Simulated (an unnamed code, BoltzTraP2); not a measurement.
## AgI (Iodargyrite): band edges, effective masses and transport

Wanted: the gap, valleys, effective masses and constant-relaxation-time transport of AgI (Iodargyrite).

Calculated with the unnamed code; DFT PBE, scalar-relativistic, plane waves, PAW.

The database entry behind the starting cell is an old determination (1935), so it need not match the best structure at ambient conditions.

## Step 1: The starting structure

It takes space group P6_3mc (No. 186, hexagonal). The conventional cell has a = 4.590 Å, b = 4.590 Å, c = 7.520 Å, α = 90.00°, β = 90.00°, γ = 120.00°. Nearest to Ag lie 4 I at 2.78 to 2.82 Å. I has 4 Ag at 2.78 to 2.82 Å nearest. Farther neighbours and most contacts between anions are not listed.

## Step 2: A first look on a coarse mesh

A cheap first run: it tells metal from semiconductor and sets the mesh and the occupations of what follows.

input.yaml

```yaml
crystal:
  lattice:
    - [4.59, 0.0, 0.0]
    - [-2.295, 3.975057, 0.0]
    - [0.0, 0.0, 7.52]
  atoms:
    - { symbol: Ag, position: [0.666667, 0.333333, 0.63] }
    - { symbol: Ag, position: [0.333333, 0.666667, 0.13] }
    - { symbol: I, position: [0.666667, 0.333333, 0.0] }
    - { symbol: I, position: [0.333333, 0.666667, 0.5] }
kpoints:
  mp_grid: { grid: [6, 6, 4] }
hamiltonian:
  xc: pbe
scf:
  occupations: { method: gaussian, width: 0.05 }
output:
  forces: true
  stress: true
  eigenvalues: true
```

Launch:

```sh
dft run input.yaml --threads 2 --pin off --max-ram 5120MiB --backend cpu --events-out ev --progress --plain --runs-dir out
```

Numbers of over 12 decimals in the logs are rounded to 6 here.

What it wrote:

```text
Warning: the atoms were moved onto the symmetric positions of the space group found under crystal.symmetry.tolerance 1.0e-5 (fractional; no operation is sought that the atoms, as they stand in a round, miss by more than twice it, and no atom is moved by as much as it), and the run uses the moved positions. Before a round's move an operation carried an atom to 4.59e-6 Å from where it should land, the largest such dist [...]
Engine: dft, x86_64-unknown-linux-gnu
Pseudopotentials: kind: paw
Pseudopotential: Ag, paw, valence charge 19, recommended cutoff 420 eV (normal), Ag.paw
Pseudopotential: I, paw, valence charge 17, recommended cutoff 420 eV (normal), I.paw
Functional definition: PBE
  parameter kappa = 0.804
  parameter beta = 0.066725
  exchange = pbe_x(kappa = kappa, mu = beta*pi^2/3)
  correlation = pbe_c(beta = beta)
Crystal: 4 atoms, lattice volume = 137.206 Å³
Basis set: ecut = 420 eV, 2731 PW (Γ), exchange–correlation on 64×64×108 points (8 copies of the dense FFT grid, shifted against one another)
Bands: 44, of which v1, the nominal top of the filled ones, is band 36 counted from 1 (35 counted from 0)
Symmetry: 12 space group operations
Space group: P63mc (ITA 186), of the structure as read, at distance tolerance 5.2e-5 Å
k-points: 21 of 144 (time reversal used)
Non-local potential: Ag, projectors of the file, l = 0: 3, l = 1: 2, l = 2: 2, l = 3: 1
Non-local potential: I, projectors of the file, l = 0: 2, l = 1: 2, l = 2: 2, l = 3: 2
PAW form: soft (Blöchl's): semilocal exchange-correlation on the pseudo side does not see the compensation charge
PAW one-centre angular grid: Ag, 590 points (default); XC on 64 Gauss nodes
PAW one-centre angular grid: I, 590 points (default); XC on 64 Gauss nodes
Initial density: superposition of atomic densities (neutral atoms: chi_scale 0, normalization atom), corrected by the library's trained network
Initial wavefunctions: pseudopotential atomic-orbital guess
Functional: x = pbe(κ = 0.804, μ = 0.219515), c = pbe(β = 0.066725)
SCF iter   1: F=—  HF=-30207.962028 eV  |F-HF|=—  |Δ(HF+E_count)|=         —  Δρ=9.40e-4  dr2=2.06e-3  ethr=1.77e-3  ⟨swp⟩=8.0  Hψ=4042  notcnv=0  defer=10
preconditioner: auto → Resta (q_TF=auto, 2.450 Å⁻¹)  ε∞=4.9  [insulator: Δε(μ)=1.371 eV  Ē_g=9.640 eV  σ=0.050 eV  W_gap=1.00  n_scr=34 (ndim 8)  ℏωp=19.0 eV  f_vac=0.219  D(μ)=0.00/eV (n_scr^D=0)  ε∞_Penn≈4.9]
SCF iter   2: F=—  HF=-30207.962840 eV  |F-HF|=—  |Δ(HF+E_count)|=   8.12e-4  Δρ=6.26e-4  dr2=8.59e-4  ethr=2.87e-6  ⟨swp⟩=3.0  Hψ=1558  notcnv=0  defer=21
SCF iter   3: F=—  HF=-30207.962859 eV  |F-HF|=—  |Δ(HF+E_count)|=   1.87e-5  Δρ=2.96e-4  dr2=1.43e-4  ethr=1.19e-6  ⟨swp⟩=2.0  Hψ=1228  notcnv=0  defer=8
automatic band count: iteration 3 solves 43 bands in place of 44: the levels show a gap, and the empty bands left out lie too high to hold charge; the band table lists the bands solved (type scf.n_extra_bands for more)
SCF iter   4: F=—  HF=-30207.962895 eV  |F-HF|=—  |Δ(HF+E_count)|=   3.60e-5  Δρ=1.03e-4  dr2=1.51e-5  ethr=1.98e-7  ⟨swp⟩=2.0  Hψ=1230  notcnv=0  defer=8
SCF iter   5: F=—  HF=-30207.962912 eV  |F-HF|=—  |Δ(HF+E_count)|=   1.73e-5  Δρ=4.10e-5  dr2=3.50e-6  ethr=2.10e-8  ⟨swp⟩=2.0  Hψ=1189  notcnv=0  defer=8
SCF iter   6: F=—  HF=-30207.962919 eV  |F-HF|=—  |Δ(HF+E_count)|=   6.54e-6  Δρ=1.10e-5  dr2=2.13e-7  ethr=4.86e-9  ⟨swp⟩=2.0  Hψ=1239  notcnv=0  defer=8
SCF iter   7: F=-30207.962919 eV  HF=-30207.962919 eV  |F-HF|=2.83e-8  |Δ(HF+E_count)|=   3.22e-7  Δρ=5.74e-6  dr2=5.35e-8  ethr=1.39e-10  ⟨swp⟩=10.5  Hψ=4093  notcnv=0
SCF 1 converged in 7 iterations: F = -30207.962919 eV  dr2 = 5.35e-8
  greatest PAW one-centre occupation: 1.000 electrons in one spin orbital (limit 2), on the Ag atom at site 1 (counted from 0), in its partial waves of l = 0
SCF converged after 7 iterations
Free energy (F): -30207.962919 eV
Harris-Foulkes:  -30207.962919 eV  (|F-HF|=2.83e-8)
Internal energy: -30207.962919 eV  (E = F + TS)
E sigma→0 (E₀):  -30207.962919 eV
Fermi energy:    7.461720 eV
--- Per-component energies (eV) ---
  E_band       = -1560.797140
  E_kinetic    = 1434.187122
  E_local      = -11048.305486  (includes V_loc(G=0)·N_el)
  E_nonlocal   = -16.150643
  E_hartree    = 5228.840068
  E_xc         = -623.282232
  E_vxc        = -723.468556  (∫ρ·V_xc dr)
  E_paw        = -17442.114703  (= ΣΔE_a)
  E_vpaw       = -1664.761258  (= ΣTr[D̂ρ^β])
  E_aug_tail   = 0.000604  (compensation charges beyond the density's cutoff)
  E_ewald      = -7741.137649
  E_smearing   = -0.000000  (= −TS)
  E_closure    = -0.000000  (closes the sum)
  Σ components = -30207.962919   (vs F -30207.962919, Δ=0.00e0)
--- Forces (eV/Å), atoms counted from 1 ---
  atom   1  Ag     0.00000000     0.00000000    -0.08159176
  atom   2  Ag     0.00000000    -0.00000000    -0.08159176
  atom   3  I      0.00000000     0.00000000     0.08163617
  atom   4  I     -0.00000000    -0.00000000     0.08163617
  max |Σ_I F_I| component: 8.88e-5 eV/Å
--- Stress (GPa, compression-positive) ---
        1.622531       0.000000      -0.000000
        0.000000       1.622531       0.000000
       -0.000000       0.000000       2.238026
  P = ⅓ Tr σ = 1.8277 GPa (18.277 kbar)
--- Band table (eV; the first three rows and the last of 21) ---
  k-point 0: bands = [... 32 lower, 6.0271, 6.7386, 6.7733, 6.7733, 8.1489, 9.4684, 12.5603, 12.5603, ... 3 higher]
  k-point 1: bands = [... 32 lower, 6.1307, 6.1307, 6.6575, 6.6575, 8.8169, 9.5123, 12.3569, 12.6314, ... 3 higher]
  k-point 2: bands = [... 32 lower, 6.3881, 6.3881, 6.3881, 6.3881, 9.4640, 9.4640, 12.4531, 12.4531, ... 3 higher]
  k-point 20: bands = [... 32 lower, 4.8766, 4.8766, 5.6468, 5.6468, 10.7069, 10.7069, 12.4421, 12.4421, ... 3 higher]
```

The job ended after 1.5 s (2 threads of AMD EPYC 9R45, shared host; peak memory 0.47 GiB; 2.8 s of CPU time).

In the SCF lines HF is the Harris–Foulkes energy and dr2 the Hartree energy of the density residual, in eV; the loop may stop once dr2 is under the threshold and the program's other checks hold. Hψ counts applications of the Hamiltonian.

This step gave:

```
free energy                         : -30207.9629 eV
pressure                            : 1.828 GPa
energy per atom                     : -7551.9907 eV
volume per atom                     : 34.30 Å³
VBM k                               : 0, 0, 0
CBM k                               : 0, 0, 0
gap on the ground-state mesh        : 1.376 eV
direct gap on the ground-state mesh : 1.376 eV
```

Force by atom:

| atom | x (eV/Å) | y (eV/Å) | z (eV/Å) | size |
| --- | --- | --- | --- | --- |
| Ag1 | 0.0000 | 0.0000 | -0.0816 | 0.0816 |
| Ag2 | 0.0000 | 0.0000 | -0.0816 | 0.0816 |
| I3 | 0.0000 | 0.0000 | 0.0816 | 0.0816 |
| I4 | 0.0000 | 0.0000 | 0.0816 | 0.0816 |

The cell starts compressed (1.8 GPa), and the mesh shows a gap of 1.38 eV.

## Step 3: The cell as tabulated

The cell keeps its given size, so that the results do not carry the functional's error in volume. The ions relax in it.

input.yaml, the sections that differ from step 2:

```yaml
kpoints:
  mp_grid: { grid: [9, 9, 4] }
scf:
  occupations: { method: gaussian, width: 0.02 }
output:
  forces: true
  stress: true
  eigenvalues: true
  populations: true
  write_density: true
  write_potential: true
  elf: true
  volumetric_format: npy
relax:
  adjacent_minimum: "off"
  f_tol: 0.001
  max_steps: 60
# crystal, hamiltonian: as in step 2
```

What it wrote:

```text
[...]
Warning: output.stress: scf.convergence.dr2_threshold = 1e-9 eV (the default of a walk held to its f_tol) is looser than the 4e-10 eV advised for a printed stress (1e-10 eV for each atom of the cell: 4). What an SCF threshold leaves in a stress goes as its square root, and in the free energy as the threshold itself, and one threshold admits the most on a small cell: [figures from the program's tests cut] Every solve  [...]
[...]
Crystal: 4 atoms, lattice volume = 137.206 Å³
Basis set: ecut = 420 eV, 2731 PW (Γ), exchange–correlation on 64×64×108 points (8 copies of the dense FFT grid, shifted against one another)
Bands: 44, of which v1, the nominal top of the filled ones, is band 36 counted from 1 (35 counted from 0)
Symmetry: 12 space group operations
[...]
k-points: 36 of 324 (time reversal used)
[...]
SCF iter   1: F=—  HF=-30207.963029 eV  |F-HF|=—  |Δ(HF+E_count)|=         —  Δρ=9.52e-4  dr2=2.13e-3  ethr=1.77e-3  ⟨swp⟩=8.1  Hψ=7015  notcnv=0  defer=2
[...]
SCF iter   7: F=-30207.963925 eV  HF=-30207.963925 eV  |F-HF|=3.23e-8  |Δ(HF+E_count)|=   3.72e-7  Δρ=6.55e-6  dr2=6.90e-8  ethr=1.39e-10  ⟨swp⟩=15.4  Hψ=12004  notcnv=0
SCF 1 converged in 7 iterations: F = -30207.963925 eV  dr2 = 6.90e-8
[...]
relax step   1: F+E_penalty+E_count = -30207.96392453 eV  Δ(F+E_penalty+E_count) = +0.000e0 eV  max|allowed force component| = 8.244e-2 eV/Å  Δτ_max = 0.0000 Å  (7 SCF iters, dr2 threshold 1.00e-7 eV, accepted)
[...]
iter 1 solved again at ethr=1.33e-6 eV; its pass at ethr=3.10e-3 eV (dr2=9.60e-4 eV) is discarded
[...]
SCF iter   5: F=-30207.966363 eV  HF=-30207.966363 eV  |F-HF|=3.85e-8  |Δ(HF+E_count)|=   2.79e-9  Δρ=7.63e-6  dr2=9.78e-8  ethr=5.90e-10  ⟨swp⟩=9.6  Hψ=10261  notcnv=0
SCF 2 converged in 5 iterations: F = -30207.966363 eV  dr2 = 9.78e-8
relax step   2: F+E_penalty+E_count = -30207.96636269 eV  Δ(F+E_penalty+E_count) = -2.438e-3 eV  max|allowed force component| = 1.390e-2 eV/Å  Δτ_max = 0.0129 Å  (5 SCF iters, dr2 threshold 4.25e-7 eV, accepted)
SCF iter   1: F=—  HF=-30207.966439 eV  |F-HF|=—  |Δ(HF+E_count)|=         —  Δρ=1.84e-4  dr2=4.58e-5  ethr=6.36e-7  ⟨swp⟩=3.0  Hψ=3156  notcnv=0  defer=110
[...]
SCF iter   5: F=-30207.966440 eV  HF=-30207.966440 eV  |F-HF|=4.87e-9  |Δ(HF+E_count)|=   6.95e-9  Δρ=2.05e-6  dr2=8.21e-9  ethr=1.68e-11  ⟨swp⟩=14.1  Hψ=9790  notcnv=0
SCF 3 converged in 5 iterations: F = -30207.966440 eV  dr2 = 8.21e-9
relax step   3: F+E_penalty+E_count = -30207.96644038 eV  Δ(F+E_penalty+E_count) = -7.769e-5 eV  max|allowed force component| = 6.505e-4 eV/Å  Δτ_max = 0.0027 Å  (5 SCF iters, dr2 threshold 1.21e-8 eV, accepted)
[...]
SCF iter   4: F=-30207.966440 eV  HF=-30207.966440 eV  |F-HF|=9.09e-11  |Δ(HF+E_count)|=   1.50e-9  Δρ=2.12e-7  dr2=3.50e-11  ethr=1.39e-12  ⟨swp⟩=7.3  Hψ=7442  notcnv=0
SCF 4 converged in 4 iterations: F = -30207.966440 eV  dr2 = 3.50e-11
relax step   4: F+E_penalty+E_count = -30207.96644038 eV  Δ(F+E_penalty+E_count) = -2.812e-9 eV  max|allowed force component| = 6.453e-4 eV/Å  Δτ_max = 0.0000 Å  (4 SCF iters, accepted)
SCF converged after 4 iterations
Free energy (F): -30207.966440 eV
[...]
Internal energy: -30207.966440 eV  (E = F + TS)
E sigma→0 (E₀):  -30207.966440 eV
Fermi energy:    7.467199 eV
[...]
--- Forces (eV/Å), atoms counted from 1 ---
  atom   1  Ag     0.00000000     0.00000000    -0.00064513
  atom   2  Ag     0.00000000    -0.00000000    -0.00064513
  atom   3  I      0.00000000     0.00000000     0.00064552
  atom   4  I      0.00000000    -0.00000000     0.00064552
  max |Σ_I F_I| component: 7.95e-7 eV/Å
--- Stress (GPa, compression-positive) ---
        1.806426       0.000000      -0.000000
        0.000000       1.806426       0.000000
       -0.000000       0.000000       1.830026
  P = ⅓ Tr σ = 1.8143 GPa (18.143 kbar)
--- Band table (eV; the first three rows and the last of 36) ---
  k-point 0: bands = [... 32 lower, 6.0684, 6.7161, 6.7836, 6.7836, 8.1506, 9.4320, 12.5569, 12.5569, ... 4 higher]
  k-point 1: bands = [... 32 lower, 6.1678, 6.1678, 6.6728, 6.6728, 8.8101, 9.4811, 12.3377, 12.6253, ... 4 higher]
  k-point 2: bands = [... 32 lower, 6.4146, 6.4146, 6.4146, 6.4146, 9.4470, 9.4470, 12.4244, 12.4244, ... 4 higher]
  k-point 35: bands = [... 32 lower, 4.8587, 4.8587, 5.6475, 5.6475, 10.7135, 10.7135, 12.4759, 12.4759, ... 4 higher]
--- Relaxed structure (4 steps of the walk, 4 accepted, 0 SCFs on fresh bases) ---
  F+E_penalty+E_count = -30207.96644038 eV   max|allowed force component| = 6.453e-4 eV/Å
  atoms:
    - { symbol: Ag, position: [0.666667, 0.333333, 0.627934] }
    - { symbol: Ag, position: [0.333333, 0.666667, 0.127934] }
    - { symbol: I, position: [0.666667, 0.333333, 0.00206577] }
    - { symbol: I, position: [0.333333, 0.666667, 0.502066] }
--- Löwdin populations: 4 sites ---
  site symbol       q [e]
     0     Ag     18.5312
     1     Ag     18.5312
     2      I     17.3344
     3      I     17.3344
  spilling = 0.003736 (of n_electrons = 72.000000)
```

Wall time 12 s (2 threads); peak memory 0.56 GiB.

Relaxation path:

```csv
step,energy less that of the first step (eV),largest force component (eV/Å)
1,0.0000,0.0824
2,-0.0024,0.0139
3,-0.0025,0.0007
4,-0.0025,0.0006
```

The run keeps the 12 symmetry operations that it works with, so distortions that break them were not tested.

The atoms that moved most (Å):

| atom | dx | dy | dz | length |
| --- | --- | --- | --- | --- |
| I4 | 0.000 | 0.000 | 0.016 | 0.016 |
| Ag2 | 0.000 | 0.000 | -0.016 | 0.016 |
| Ag1 | 0.000 | 0.000 | -0.016 | 0.016 |
| I3 | 0.000 | 0.000 | 0.016 | 0.016 |

This step gave:

* free energy: -30207.9664 eV
* pressure: 1.814 GPa
* energy per atom: -7551.9916 eV
* gap on the ground-state mesh: 1.367 eV
* direct gap on the ground-state mesh: 1.367 eV

ELF in the ac plane at fractional y = 0.333, with atoms of Ag and I within 0.2 Å of it. It is the smooth field of the valence electrons, not physical close to the nuclei.

Values, 22 rows by 14 columns, each cell a mean:
```
0.41 0.15 0.07 0.11 0.33 0.64 0.67 0.57 0.33 0.22 0.27 0.52 0.65 0.69
0.36 0.11 0.04 0.08 0.28 0.59 0.69 0.64 0.55 0.48 0.52 0.62 0.68 0.66
0.23 0.06 0.02 0.04 0.18 0.44 0.64 0.68 0.66 0.65 0.65 0.68 0.66 0.52
0.09 0.03 0.01 0.02 0.07 0.20 0.35 0.45 0.49 0.50 0.50 0.47 0.38 0.25
0.05 0.02 0.01 0.02 0.04 0.09 0.14 0.17 0.18 0.18 0.18 0.17 0.15 0.11
0.07 0.05 0.05 0.05 0.07 0.11 0.16 0.23 0.32 0.37 0.35 0.25 0.18 0.13
0.11 0.14 0.17 0.15 0.12 0.14 0.23 0.38 0.54 0.62 0.58 0.43 0.26 0.16
0.17 0.30 0.39 0.33 0.21 0.16 0.26 0.47 0.67 0.80 0.72 0.53 0.31 0.17
0.27 0.48 0.58 0.52 0.34 0.18 0.24 0.45 0.65 0.76 0.70 0.51 0.29 0.16
0.40 0.61 0.67 0.63 0.47 0.23 0.18 0.33 0.51 0.58 0.54 0.39 0.21 0.18
0.51 0.66 0.69 0.67 0.56 0.31 0.17 0.20 0.32 0.38 0.35 0.23 0.16 0.23
0.55 0.66 0.69 0.67 0.58 0.37 0.17 0.14 0.18 0.21 0.19 0.15 0.15 0.28
0.48 0.60 0.64 0.62 0.52 0.33 0.15 0.10 0.11 0.13 0.12 0.10 0.12 0.25
0.33 0.44 0.48 0.46 0.36 0.21 0.09 0.05 0.04 0.05 0.04 0.04 0.07 0.16
0.13 0.20 0.23 0.21 0.16 0.08 0.04 0.02 0.01 0.01 0.01 0.02 0.03 0.06
0.07 0.10 0.11 0.10 0.08 0.05 0.03 0.04 0.05 0.06 0.05 0.04 0.03 0.04
0.09 0.12 0.13 0.12 0.10 0.08 0.10 0.18 0.28 0.33 0.30 0.21 0.12 0.08
0.12 0.15 0.17 0.16 0.13 0.14 0.28 0.48 0.61 0.64 0.62 0.53 0.33 0.16
0.15 0.16 0.18 0.16 0.15 0.24 0.52 0.68 0.68 0.67 0.67 0.69 0.59 0.31
0.19 0.15 0.16 0.15 0.18 0.39 0.65 0.66 0.60 0.55 0.58 0.64 0.67 0.50
0.27 0.14 0.13 0.14 0.23 0.53 0.67 0.59 0.40 0.28 0.34 0.55 0.66 0.62
0.36 0.15 0.10 0.13 0.29 0.61 0.66 0.53 0.25 0.38 0.25 0.47 0.64 0.68
```
Columns run along a (4.6 Å), rows up along c (7.5 Å). Atoms in or near the plane, at fractional coordinates: Ag at (0.67, 0.63), I at (0.67, 0.00).

Electrostatic potential energy in the ac plane at fractional y = 0.333, with atoms of Ag and I within 0.2 Å of it. With pseudopotentials it is smooth inside the atoms' cores, unlike the true potential.

Ten even steps from '_' (-25 eV) to '@' (12 eV), each cell a mean:
```
@@@@@@@@@@%%++--##@@%%====%%
@@@@@@@@@@@@##==--====--**%%
@@@@@@@@@@@@%%##++====**%%@@
@@@@@@@@@@@@@@%%%%%%%%%%@@@@
@@@@@@@@@@@@@@%%%%####%%@@@@
@@@@@@@@@@@@%%##==--==**%%@@
@@@@@@@@@@@@##==______--##@@
@@@@@@@@@@@@**::________++%%
@@@@@@@@@@%%**::______..++%%
@@@@%%%%@@@@##==..____--##%%
@@%%%%%%@@@@%%##++==++##%%@@
@@%%%%%%@@@@@@@@%%%%%%@@@@@@
@@@@@@@@@@@@@@@@@@@@@@@@@@@@
@@@@@@@@@@@@@@@@@@@@@@@@@@@@
@@@@@@@@@@@@@@@@@@@@@@@@@@@@
@@@@@@@@@@@@@@@@@@@@@@@@@@@@
@@@@@@@@@@@@@@@@@@@@@@@@@@@@
@@@@@@@@@@@@@@@@@@%%@@@@@@@@
@@@@@@@@@@@@@@%%**++**##%%@@
@@@@@@@@@@@@##++------==##%%
@@@@@@@@@@%%**--**%%##--++%%
@@@@@@@@@@%%++==%%@@@@++==##
```
Columns run along a (4.6 Å; values clipped at the 3rd and 97th percentile), rows up along c (7.5 Å). Atoms in or near the plane, at fractional coordinates: Ag at (0.67, 0.63), I at (0.67, 0.00).

Valence density in the ac plane at fractional y = 0.333, with atoms of Ag and I within 0.2 Å of it. It is the smooth field of the valence electrons, not physical close to the nuclei.

Values in e/Å³, 22 rows by 14 columns, each cell a mean:
```
 0  0  0  0  0  0  1  2  8 13 10  3  1  0
 0  0  0  0  0  0  0  1  2  4  3  1  0  0
 0  0  0  0  0  0  0  0  1  1  1  0  0  0
 0  0  0  0  0  0  0  0  0  0  0  0  0  0
 0  0  0  0  0  0  0  0  0  0  0  0  0  0
 0  0  0  0  0  0  0  1  1  2  2  1  0  0
 0  0  0  0  0  0  0  2  6  9  7  2  1  0
 0  0  0  0  0  0  1  3 11 18 14  5  1  0
 0  0  0  0  0  0  1  3 10 16 13  5  1  0
 0  0  0  0  0  0  0  1  5  7  6  2  1  0
 0  0  0  0  0  0  0  0  1  1  1  0  0  0
 0  0  0  0  0  0  0  0  0  0  0  0  0  0
 0  0  0  0  0  0  0  0  0  0  0  0  0  0
 0  0  0  0  0  0  0  0  0  0  0  0  0  0
 0  0  0  0  0  0  0  0  0  0  0  0  0  0
 0  0  0  0  0  0  0  0  0  0  0  0  0  0
 0  0  0  0  0  0  0  0  0  0  0  0  0  0
 0  0  0  0  0  0  0  0  0  0  0  0  0  0
 0  0  0  0  0  0  0  0  0  1  0  0  0  0
 0  0  0  0  0  0  0  1  1  2  2  1  0  0
 0  0  0  0  0  0  1  1  5  9  7  2  1  0
 0  0  0  0  0  0  1  2 11 17 13  4  1  0
```
Columns run along a (4.6 Å), rows up along c (7.5 Å). Atoms in or near the plane, at fractional coordinates: Ag at (0.67, 0.63), I at (0.67, 0.00).

(Part 1 of 3 ends here.)

[Launcher and loader lines and one remark on files are left out of these logs.]

[Logs are printed without paths, hosts, clocks, repeated set-up lines and the standing remarks that a program may print on its own settings, such as how far it seeks lower states.]

[Hosts, paths, dates, database ids (printed as entryN), source tags and the programs' standing remarks are cut or masked in the printed files.]
